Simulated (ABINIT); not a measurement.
# KF (Carobbiite): making up for missing bands

Wanted: gap and time of KF (Carobbiite) with truncated and completed band sums.

Calculated with ABINIT 10.8.3; PBE and many-body steps on it, plane waves.

## Step 1: The starting structure

It takes space group Fm-3m (No. 225, cubic). The conventional cell has a = 5.344 Å, b = 5.344 Å, c = 5.344 Å, α = 90.00°, β = 90.00°, γ = 90.00°. Nearest to K lie 6 F at 2.67 Å. F has 6 K at 2.67 Å nearest. Farther neighbours and most contacts between anions are not listed.

As a file:

```cif
data_structure
_symmetry_space_group_name_H-M 'Fm-3m'
_symmetry_Int_Tables_number 225
_cell_length_a 5.3437
_cell_length_b 5.3437
_cell_length_c 5.3437
_cell_angle_alpha 90.000
_cell_angle_beta 90.000
_cell_angle_gamma 90.000
_cell_volume 152.59
loop_
_atom_site_label
_atom_site_type_symbol
_atom_site_symmetry_multiplicity
_atom_site_Wyckoff_symbol
_atom_site_fract_x
_atom_site_fract_y
_atom_site_fract_z
_atom_site_occupancy
K1 K 4 a 0.00000 0.00000 0.00000 1
F1 F 4 b 0.50000 0.00000 0.00000 1
```

The cell and positions come from the Crystallography Open Database and are kept as given unless a step says otherwise.

## Step 2: Empty states on the mesh, 6×6×6 mesh, 175 bands

This step: ABINIT 10.8.3; DFT, PBE, plane waves, norm-conserving pseudopotentials.

The sums over transitions need many empty states on a uniform mesh; this step solves for them.

File run.abi:

```
acell 3*1.0 Angstrom
rprim 
  -0.000000000000 2.671850000000 2.671850000000
  2.671850000000 -0.000000000000 2.671850000000
  2.671850000000 2.671850000000 0.000000000000
ntypat 2
znucl 19 9
natom 2
typat 1 2
xred 
  0.000000000000 0.000000000000 0.000000000000
  0.500000000000 0.500000000000 0.500000000000
pp_dirpath "pseudos"
pseudos "K.upf, F.upf"
ecut 36
ngkpt 6 6 6
nshiftk 1
shiftk 0 0 0
kptopt 1
chksymbreak 0
irdden 1
istwfk *1
nband 175
prtvol 0
optdriver 6
gwr_task "HDIAGO"
paral_kgb 0
occopt 1
indata_prefix "in"
outdata_prefix "out"
tmpdata_prefix "tmp"
```

Started as:

```console
$ OMP_NUM_THREADS=1 mpirun -n 4 abinit run.abi > log
```

What it wrote:

```text
.Version 10.8.3 of ABINIT. v10.8.2 released Aug 2026.

 Symmetries : space group Fm -3 m (#225); Bravais cF (face-center cubic)
[... echo of the input left out ...]
== DATASET  1 ==================================================================
-   mpi_nproc: 4, omp_nthreads: 1 (-1 if OMP is not activated)

--- !DatasetInfo
iteration_state: {dtset: 1, }
dimensions: {natom: 2, nkpt: 16, mband: 175, nsppol: 1, nspinor: 1, nspden: 1, mpw: 2685, }
cutoff_energies: {ecut:  36.0, pawecutdg:  -1.0, }
[...]
Direct band gap semiconductor
 Fundamental gap:     6.199 (eV)
   VBM:     0.131 (eV) at k: [ 0.0000E+00,  0.0000E+00,  0.0000E+00]
   CBM:     6.330 (eV) at k: [ 0.0000E+00,  0.0000E+00,  0.0000E+00]
 Direct gap:         6.199 (eV) at k: [ 0.0000E+00,  0.0000E+00,  0.0000E+00]

== END DATASET(S) ==============================================================
================================================================================

 -outvars: echo values of variables after computation  --------
           etotal      0.0000000000E+00
            nband         175
             nkpt          16
          spgroup         225
 [... the other variables as echoed above ...]

 Calculation completed.
```

The job ended after 49 s (4 MPI ranks of Arm Neoverse V2, shared host; peak memory 1.8 GiB; 3.3 min of CPU time).

Numbers from this step:

```yaml
gap: 6.199 eV
k_of_the_valence_top: 0, 0, 0
k_of_the_conduction_bottom: 0, 0, 0
least_direct_gap: 6.199 eV
k_points_computed: 16
lowest_point_of_the_top_converged_band_above_the_valence_top: 142.2153 eV
```

On this mesh the gap is 6.199 eV.

The density comes from a self-consistent run that is not shown.

## Step 3: Screening, 6×6×6 mesh, 167 bands, screening to 228.6 eV

The RPA dielectric matrix is built and inverted for each q.

This step: RPA screening on PBE, plane waves, norm-conserving pseudopotentials.

run.abi, as its differences from that of step 2:

```diff
@@ -20,10 +20,11 @@
 chksymbreak 0
-irdden 1
 istwfk *1
-nband 175
-prtvol 0
-optdriver 6
-gwr_task "HDIAGO"
-paral_kgb 0
 occopt 1
+irdwfk 1
+optdriver 3
+nband 167
+ecuteps 8.4
+inclvkb 2
+awtr 1
+symchi 1
 indata_prefix "in"
```

What it wrote:

```text
.Version 10.8.3 of ABINIT. v10.8.2 released Aug 2026.

 Symmetries : space group Fm -3 m (#225); Bravais cF (face-center cubic)
[... echo of the input left out ...]
== DATASET  1 ==================================================================
-   mpi_nproc: 4, omp_nthreads: 1 (-1 if OMP is not activated)

--- !DatasetInfo
iteration_state: {dtset: 1, }
dimensions: {natom: 2, nkpt: 16, mband: 167, nsppol: 1, nspinor: 1, nspden: 1, mpw: 2685, }
cutoff_energies: {ecut:  36.0, pawecutdg:  -1.0, }
electrons: {nelect:   1.60000000E+01, charge:   0.00000000E+00, occopt:   1.00000000E+00, tsmear:   1.00000000E-02, }

 SCREENING: Calculation of the susceptibility and dielectric matrices

 Based on a program developped by R.W. Godby, V. Olevano, G. Onida, and L. Reining.
 Incorporated in ABINIT by V. Olevano, G.-M. Rignanese, and M. Torrent.
.Using double precision arithmetic ; gwpc =  8

[... cell and pseudopotentials left out ...]
--------------------------------------------------------------------------------

 ==== K-mesh for the wavefunctions ====
 Number of points in the irreducible wedge :    16
[... list of points left out ...]
 Together with 48 symmetry operations and time-reversal symmetry
 yields   216 points in the full Brillouin Zone.

 ==== Q-mesh for the screening function ====
 Number of points in the irreducible wedge :    16
[... list of points left out ...]
 Together with 48 symmetry operations and time-reversal symmetry
 yields   216 points in the full Brillouin Zone.

 setmesh: FFT mesh size selected  =    30x   30x   30
          total number of points  =        27000

 vcoul_init : cutoff-mode = AUXILIARY_FUNCTION
 q-points for optical limit:   1
     1)      0.000010    0.000020    0.000030

- screening: taking advantage of time-reversal symmetry
- Maximum band index for partially occupied states nbvw = 8
- Remaining bands to be divided among processors   nbcw = 159
- Number of bands treated by each node ~39

 Number of electrons calculated from density =   16.0000; Expected =   16.0000
 average of density, n =  0.062152
 r_s =    1.5661
 omega_plasma =   24.0483 [eV]

 calculating chi0 at frequencies [eV] :
  1    0.000000E+00    0.000000E+00
  2    0.000000E+00    2.404829E+01

--------------------------------------------------------------------------------
  q-point number  1        q = ( 0.000000, 0.000000, 0.000000) [r.l.u.]
--------------------------------------------------------------------------------
[... chi0 elements left out ...]
 For q-point:  0.000010 0.000020 0.000030
  dielectric constant =   1.8939
  dielectric constant without local fields =   2.1057

  Average fulfillment of the sum rule on Im[epsilon] for q-point    1 :     77.39  [%]
[... wings left out ...]
  q-point number  2        q = ( 0.166667, 0.000000, 0.000000) [r.l.u.]
--------------------------------------------------------------------------------
[... chi0 elements left out ...]
  Average fulfillment of the sum rule on Im[epsilon] for q-point    2 :     85.16  [%]

 [... 14 further q-points ...]
```

Wall time 3.4 min (4 MPI ranks); peak memory 1.9 GiB.

This step gave:

| Quantity | Value |
| --- | --- |
| ε∞ with local fields, on this mesh, along the program's q direction | 1.894 |
| the same without local fields | 2.106 |
| plasma frequency | 24.05 eV |
| plane waves in the screening matrix | 307 |

Local fields lower ε∞ by 10 %.

## Step 4: 167 bands

The self-energy is evaluated for the states that the input lists, and the levels follow from it, in one-shot runs by the linearised quasiparticle equation.

This step: G0W0 on PBE, plane waves, norm-conserving pseudopotentials.

run.abi, as its differences from that of step 3:

```diff
@@ -23,8 +23,15 @@
 irdwfk 1
-optdriver 3
+optdriver 4
 nband 167
+gwcalctyp 0
+ecutsigx 36
+symsigma 1
+nkptgw 1
+kptgw 
+  0.0000000000 0.0000000000 0.0000000000
+bdgw 
+  6 12
 ecuteps 8.4
-inclvkb 2
-awtr 1
-symchi 1
+irdscr 1
+ppmodel 1
 indata_prefix "in"
```

What it wrote:

```text
.Version 10.8.3 of ABINIT. v10.8.2 released Aug 2026.

 Symmetries : space group Fm -3 m (#225); Bravais cF (face-center cubic)
[... echo of the input left out ...]
== DATASET  1 ==================================================================
-   mpi_nproc: 4, omp_nthreads: 1 (-1 if OMP is not activated)

--- !DatasetInfo
iteration_state: {dtset: 1, }
dimensions: {natom: 2, nkpt: 16, mband: 167, nsppol: 1, nspinor: 1, nspden: 1, mpw: 2685, }
cutoff_energies: {ecut:  36.0, pawecutdg:  -1.0, }
electrons: {nelect:   1.60000000E+01, charge:   0.00000000E+00, occopt:   1.00000000E+00, tsmear:   1.00000000E-02, }

 SIGMA: Calculation of the GW corrections

 Based on a program developped by R.W. Godby, V. Olevano, G. Onida, and L. Reining.
 Incorporated in ABINIT by V. Olevano, G.-M. Rignanese, and M. Torrent.
.Using double precision arithmetic ; gwpc =  8

[... cell and pseudopotentials left out ...]
--------------------------------------------------------------------------------

 ==== K-mesh for the wavefunctions ====
 Number of points in the irreducible wedge :    16
[... list of points left out ...]
 Together with 48 symmetry operations and time-reversal symmetry
 yields   216 points in the full Brillouin Zone.

 ==== Q-mesh for screening function ====
 Number of points in the irreducible wedge :    16
[... list of points left out ...]
 Together with 48 symmetry operations and time-reversal symmetry
 yields   216 points in the full Brillouin Zone.

 vcoul_init : cutoff-mode = AUXILIARY_FUNCTION
 q-points for optical limit:   1
     1)      0.000010    0.000020    0.000030
 setmesh: FFT mesh size selected  =    40x   40x   40
          total number of points  =        64000

 Number of electrons calculated from density =   16.0000; Expected =   16.0000
 average of density, n =  0.062152
 r_s =    1.5661
 omega_plasma =   24.0483 [eV]

 === KS Band Gaps ===
  >>>> For spin  1
   Minimum direct gap =   6.1994 [eV], located at k-point      :   0.0000  0.0000  0.0000
   Fundamental gap    =   6.1994 [eV], Top of valence bands at :   0.0000  0.0000  0.0000
                                       Bottom of conduction at :   0.0000  0.0000  0.0000
 SIGMA fundamental parameters:
 PLASMON POLE MODEL  1
 number of plane-waves for SigmaX                 2685
 number of plane-waves for SigmaC and W            307
 number of plane-waves for wavefunctions          2685
 number of bands                                   167
 number of independent spin polarizations            1
 number of spinorial components                      1
 number of k-points in IBZ                          16
 number of q-points in IBZ                          16
 number of symmetry operations                      48
 number of k-points in BZ                          216
 number of q-points in BZ                          216
 number of frequencies for dSigma/dE                 9
 frequency step for dSigma/dE [eV]                0.25
 number of omega for Sigma on real axis              0
 max omega for Sigma on real axis  [eV]           0.00
 zcut for avoiding poles [eV]                     0.10

 EPSILON^-1 parameters (SCR file):
 dimension of the eps^-1 matrix on file            307
 dimension of the eps^-1 matrix used               307
 number of plane-waves for wavefunctions          2685
 number of bands                                   167
 number of q-points in IBZ                          16
 number of frequencies                               2
 number of real frequencies                          1
 number of imag frequencies                          1

 matrix elements of self-energy operator (all in [eV])

 Perturbative Calculation

--- !SelfEnergy_ee
iteration_state: {dtset: 1, }
kpoint     : [   0.000,    0.000,    0.000, ]
spin       : 1
KS_gap     :    6.199
QP_gap     :    9.630
Delta_QP_KS:    3.430
data: !SigmaeeData |
     Band     E0 <VxcDFT>   SigX SigC(E0)      Z dSigC/dE  Sig(E)    E-E0       E
        6   0.131 -21.899 -29.568   4.656   0.806  -0.241 -24.327  -2.428  -2.297
        7   0.131 -21.899 -29.568   4.656   0.806  -0.241 -24.327  -2.428  -2.297
        8   0.131 -21.899 -29.568   4.656   0.806  -0.241 -24.327  -2.428  -2.297
        9   6.330  -7.969  -4.027  -2.825   0.897  -0.114  -6.967   1.003   7.333
       10  10.825 -10.841  -4.975  -3.180   0.890  -0.123  -8.450   2.391  13.215
       11  10.825 -10.841  -4.975  -3.180   0.890  -0.123  -8.450   2.391  13.215
       12  10.825 -10.841  -4.975  -3.180   0.890  -0.123  -8.450   2.391  13.215

== END DATASET(S) ==============================================================
================================================================================

 -outvars: echo values of variables after computation  --------
           etotal      0.0000000000E+00
            nband         167
             nkpt          16
          spgroup         225
 [... the other variables as echoed above ...]

 Calculation completed.
```

Run time: 20 s. Hardware: 4 MPI ranks; peak memory 1.9 GiB; 78 s of CPU time.

This step gave:

```yaml
g0w0_gap_on_the_points_computed: 9.63 eV
starting_gap_on_the_mesh: 6.199 eV
k_of_the_valence_top: 0, 0, 0
k_of_the_conduction_bottom: 0, 0, 0
z_at_the_valence_top: 0.806
z_at_the_conduction_bottom: 0.897
least_direct_g0w0_gap_on_the_computed_points: 9.63 eV
```

The gap on the mesh goes from 6.20 eV to 9.63 eV, a correction of +3.43 eV.

## Step 5: Screening, 6×6×6 mesh, 22 bands, screening to 228.6 eV

This step: RPA screening on PBE, plane waves, norm-conserving pseudopotentials.

run.abi, as its differences from that of step 4:

```diff
@@ -23,15 +23,8 @@
 irdwfk 1
-optdriver 4
-nband 167
-gwcalctyp 0
-ecutsigx 36
-symsigma 1
-nkptgw 1
-kptgw 
-  0.0000000000 0.0000000000 0.0000000000
-bdgw 
-  6 12
+optdriver 3
+nband 22
 ecuteps 8.4
-irdscr 1
-ppmodel 1
+inclvkb 2
+awtr 1
+symchi 1
 indata_prefix "in"
```

What it wrote:

```text
.Version 10.8.3 of ABINIT. v10.8.2 released Aug 2026.

 Symmetries : space group Fm -3 m (#225); Bravais cF (face-center cubic)
[... echo of the input left out ...]
== DATASET  1 ==================================================================
-   mpi_nproc: 4, omp_nthreads: 1 (-1 if OMP is not activated)

--- !DatasetInfo
iteration_state: {dtset: 1, }
dimensions: {natom: 2, nkpt: 16, mband: 22, nsppol: 1, nspinor: 1, nspden: 1, mpw: 2685, }
cutoff_energies: {ecut:  36.0, pawecutdg:  -1.0, }
electrons: {nelect:   1.60000000E+01, charge:   0.00000000E+00, occopt:   1.00000000E+00, tsmear:   1.00000000E-02, }

 SCREENING: Calculation of the susceptibility and dielectric matrices

 Based on a program developped by R.W. Godby, V. Olevano, G. Onida, and L. Reining.
 Incorporated in ABINIT by V. Olevano, G.-M. Rignanese, and M. Torrent.
.Using double precision arithmetic ; gwpc =  8

[... cell and pseudopotentials left out ...]
--------------------------------------------------------------------------------

 ==== K-mesh for the wavefunctions ====
 Number of points in the irreducible wedge :    16
[... list of points left out ...]
 Together with 48 symmetry operations and time-reversal symmetry
 yields   216 points in the full Brillouin Zone.

 ==== Q-mesh for the screening function ====
 Number of points in the irreducible wedge :    16
[... list of points left out ...]
 Together with 48 symmetry operations and time-reversal symmetry
 yields   216 points in the full Brillouin Zone.

 setmesh: FFT mesh size selected  =    30x   30x   30
          total number of points  =        27000

 vcoul_init : cutoff-mode = AUXILIARY_FUNCTION
 q-points for optical limit:   1
     1)      0.000010    0.000020    0.000030

- screening: taking advantage of time-reversal symmetry
- Maximum band index for partially occupied states nbvw = 8
- Remaining bands to be divided among processors   nbcw = 14
- Number of bands treated by each node ~3

 Number of electrons calculated from density =   16.0000; Expected =   16.0000
 average of density, n =  0.062152
 r_s =    1.5661
 omega_plasma =   24.0483 [eV]

 calculating chi0 at frequencies [eV] :
  1    0.000000E+00    0.000000E+00
  2    0.000000E+00    2.404829E+01

--------------------------------------------------------------------------------
  q-point number  1        q = ( 0.000000, 0.000000, 0.000000) [r.l.u.]
--------------------------------------------------------------------------------
[... chi0 elements left out ...]
 For q-point:  0.000010 0.000020 0.000030
  dielectric constant =   1.8475
  dielectric constant without local fields =   2.0386

  Average fulfillment of the sum rule on Im[epsilon] for q-point    1 :     22.78  [%]
[... wings left out ...]
  q-point number  2        q = ( 0.166667, 0.000000, 0.000000) [r.l.u.]
--------------------------------------------------------------------------------
[... chi0 elements left out ...]
  Average fulfillment of the sum rule on Im[epsilon] for q-point    2 :     49.00  [%]

 [... 14 further q-points ...]
```

It took 23 s on 4 MPI ranks; peak memory 0.74 GiB; 91 s of CPU time.

Numbers from this step:

| Quantity | Value |
| --- | --- |
| ε∞ with local fields, on this mesh, along the program's q direction | 1.847 |
| the same without local fields | 2.039 |
| plasma frequency | 24.05 eV |
| plane waves in the screening matrix | 307 |

(Part 1 of 2 ends here.)

[Paths, hosts, dates, memory and timing lines, banners, echoed tables and standing remarks are left out of the program output.]

[Logs are printed without paths, hosts, clocks, repeated set-up lines and the standing remarks that a program may print on its own settings, such as how far it seeks lower states.]

[Runs of the session that timed out or met a known fault of the program may be left out.]

[Hosts, paths, dates, database ids (printed as entryN), source tags and the programs' standing remarks are cut or masked in the printed files.]

[G0W0 gaps are taken among the corrected bands and points alone; a level outside them can change the order at an edge.]

[Where the unnamed code stands beside ABINIT at settings called matched, ABINIT's density can come from a denser mesh and the files from another edition; pairs whose starting gaps differed by over 0.03 eV were left out, so agreement reads better than it is.]
